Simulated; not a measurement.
# Angle-resolved view of the (100) face of hcp Mg (8-atom slab), part 2 of 2

Aim: the bands that angle-resolved photoemission would see on the (100) face of hcp Mg (8-atom slab), and the vacuum level.

DFT, PBE, plane-wave PAW, default files, scalar-relativistic.

So far, work function, upper face (eV): step 3 (relaxation) 3.56.

### 4. Layer-resolved bands, DOS and potential (continued)

Share of each shell in the spectrum's area (%), by photon energy:

```tsv
shell	21.2 eV	60 eV	1486.7 eV	5414.7 eV	8047.8 eV
Mg 3s	91.1	82.9	97.7	99.3	99.6
Mg 3p*	8.9	17.1	2.3	0.7	0.4
```

Cross sections used, in Mb an electron:

```tsv
shell	21.2 eV	60 eV	1486.7 eV	5414.7 eV	8047.8 eV
Mg 3s	0.12	0.058	1.8e-4	6.3e-6	2.0e-6
Mg 3p*	0.039	0.035	1.3e-5	1.3e-7	2.9e-8
```

Regions along c: top from 14.4 to 20.2 Å, middle from 9.9 to 13.4 Å.

States with weight above 0.08 nearest the zero at X of the zone, within the window kept, -6.6 to 2.9 eV (levels that the program groups as degenerate share a row):

```tsv
E (eV)	weight, total	weight, top	weight, middle
-2.40	1.00	0.32	0.11
-2.31	1.00	0.30	0.13
-1.35	1.00	0.32	0.33
-1.17	1.00	0.33	0.32
0.14	1.00	0.25	0.31
0.31	1.00	0.26	0.32
1.89	1.00	0.15	0.45
1.90	1.00	0.09	0.62
1.94	1.00	0.28	0.21
2.04	1.00	0.32	0.18
```

States with weight above 0.08 nearest the zero at Γ of the zone, within the window kept, -6.6 to 2.9 eV (levels that the program groups as degenerate share a row):

```tsv
E (eV)	weight, total	weight, top	weight, middle
-1.45	1.00	0.30	0.18
-1.45	1.00	0.12	0.54
-1.00	1.00	0.11	0.55
-0.79	1.00	0.32	0.12
-0.22	1.00	0.30	0.12
0.24	1.00	0.33	0.31
0.34	1.00	0.35	0.24
0.95	1.00	0.33	0.30
1.72	1.00	0.24	0.33
1.84	1.00	0.35	0.14
```

States with weight above 0.08 nearest the zero at Y of the zone, within the window kept, -6.6 to 2.9 eV (levels that the program groups as degenerate share a row):

```tsv
E (eV)	weight, total	weight, top	weight, middle
-5.27	2.00	0.25	1.04
-4.55	2.00	0.61	0.27
-3.42	2.00	0.64	0.66
-1.81	2.00	0.55	0.55
-0.18	2.00	0.62	0.36
1.84	2.00	0.66	0.53
```

States with weight above 0.08 nearest the zero at S of the zone, within the window kept, -6.6 to 2.9 eV (levels that the program groups as degenerate share a row):

```tsv
E (eV)	weight, total	weight, top	weight, middle
-1.76	2.00	0.21	1.09
-1.75	2.00	0.28	1.01
-1.18	2.00	0.64	0.30
-0.98	2.00	0.62	0.23
0.18	2.00	0.56	0.72
0.19	2.00	0.65	0.63
1.73	2.00	0.58	0.51
1.78	2.00	0.54	0.54
```

The largest force component on a free atom is 0.061 eV/Å, so the geometry isn't quite at rest for these settings. At the Fermi level the DOS is 3.56 states/eV a cell.

### 5. Density and potential on the grid

The density, the localisation function and the potential are written on the grid, to look at the bonding.

input.yaml

```yaml
crystal:
  lattice:
    - [3.2093, 0.0, 0.0]
    - [0.0, 5.2103, 0.0]
    - [0.0, 0.0, 23.2644510946]
  atoms:
    - { symbol: Mg, position: [1.0, 0.25, 0.6948361385] }
    - { symbol: Mg, position: [0.5, 0.75, 0.6613315637] }
    - { symbol: Mg, position: [0.5, 0.25, 0.5777217213] }
    - { symbol: Mg, position: [0.0, 0.75, 0.53982235] }
    - { symbol: Mg, position: [0.0, 0.25, 0.46017765] }
    - { symbol: Mg, position: [0.5, 0.75, 0.4222782787] }
    - { symbol: Mg, position: [0.5, 0.25, 0.3386684363] }
    - { symbol: Mg, position: [1.0, 0.75, 0.3051638615] }
kpoints:
  mp_grid: { grid: [12, 8, 1] }
scf:
  occupations: { method: fermi_dirac, width: 0.05 }
  n_extra_bands: 8
hamiltonian:
  xc: pbe
  pseudopotentials: { kind: paw }
output:
  forces: true
  write_density: true
  write_potential: true
  elf: true
  volumetric_format: npy
```

The run is started by

```sh
> dft run input.yaml --threads 4 --pin off --max-ram 8192MiB --backend cpu --events-out ev --progress --plain --runs-dir out
```

It took 7.5 s on 4 threads of Intel Xeon at 2.60GHz (Ice Lake), shared host; peak memory 1 GiB.

ELF in the ca plane at fractional y = 0.250, with atoms of Mg within 0.2 Å of it. It is the smooth field of the valence electrons, not physical close to the nuclei.

Values, 5 rows by 16 columns, each cell a mean:
```
0.12 0.47 0.44 0.36 0.34 0.28 0.22 0.54 0.34 0.42 0.20 0.29 0.28 0.22 0.02 0.00
0.11 0.32 0.20 0.20 0.49 0.27 0.34 0.28 0.27 0.27 0.40 0.31 0.54 0.21 0.02 0.00
0.10 0.25 0.27 0.26 0.50 0.58 0.51 0.24 0.35 0.26 0.62 0.71 0.63 0.21 0.02 0.00
0.11 0.38 0.18 0.17 0.46 0.18 0.26 0.34 0.19 0.30 0.28 0.19 0.46 0.22 0.02 0.00
0.13 0.49 0.59 0.47 0.31 0.31 0.24 0.59 0.49 0.45 0.22 0.32 0.24 0.22 0.03 0.00
```
Columns run along c (16.0 Å, from fractional 0.22 to 0.91 of the cell), rows up along a (3.2 Å). Atoms in or near the plane, at fractional coordinates: Mg at (0.69, 0.00), Mg at (0.58, 0.50), Mg at (0.46, 0.00), Mg at (0.34, 0.50).

Valence density in the ca plane at fractional y = 0.250, with atoms of Mg within 0.2 Å of it. It is the smooth field of the valence electrons, not physical close to the nuclei.

Ten steps, logarithmic in the rise over the least value, from '0' (0 e/Å³) to '9' (22 e/Å³), each cell a mean:
```
00000000000001588410000000001588400000000000
00000001110000133100001110000133100000000000
00000026641000000000015641000000000000000000
00000049971000000000038972000000000000000000
00000038861000000000037961000000000000000000
00000013320000011000012420000111000000000000
00000000000000366200000000001365200000000000
00000000000001699510000000001699500000000000
```
Columns run along c (16.0 Å, from fractional 0.22 to 0.91 of the cell), rows up along a (3.2 Å). Atoms in or near the plane, at fractional coordinates: Mg at (0.69, 0.00), Mg at (0.58, 0.50), Mg at (0.46, 0.00), Mg at (0.34, 0.50).

Electrostatic potential energy in the ca plane at fractional y = 0.250, with atoms of Mg within 0.2 Å of it. With pseudopotentials it is smooth inside the atoms' cores, unlike the true potential.

Ten even steps from '0' (-72 eV) to '9' (5 eV), each cell a mean:
```
99999999999998511589999999998411689999999999
99999998889999866899998889999866899999999999
99999974368999999999985358999999999999999999
99999850037999999999861027999999999999999999
99999861148999999999872037999999999999999999
99999986678999888899987678999888899999999999
99999999999998644789999899998634789999999999
99999999999998400489999999998300589999999999
```
Columns run along c (16.0 Å, from fractional 0.22 to 0.91 of the cell; values clipped at the 3rd and 97th percentile), rows up along a (3.2 Å). Atoms in or near the plane, at fractional coordinates: Mg at (0.69, 0.00), Mg at (0.58, 0.50), Mg at (0.46, 0.00), Mg at (0.34, 0.50).

### 6. What came out

```
work function : 3.55 eV
```

The Fermi level of the (100) face of hcp Mg (8-atom slab) lies 3.55 eV below the vacuum. No level with weight over 0.3 between −3.0 and 2.9 eV at the labelled points has over 36 % of its weight in the top region and under 6 % in the middle, the test used here for a surface state; levels near these limits can still be surface states of a thicker slab. Small or evenly spaced maxima in the DOS and spectra can be ripples of the k-mesh or the slab's few quantum-well levels. The slab's own atoms span 9.1 Å, so bulk bands appear as a few quantum-well levels, and states of the two faces can mix.

[Logs are printed without paths, hosts, clocks, repeated set-up lines and the standing remarks that a program may print on its own settings, such as how far it seeks lower states.]

[Hosts, paths, dates, database ids (printed as entryN), source tags and the programs' standing remarks are cut or masked in the printed files.]

[Maps of the electrostatic potential energy from the program leave out the sawtooth potential of an applied field or a dipole correction, so their vacuum need not be flat; work functions include it.]
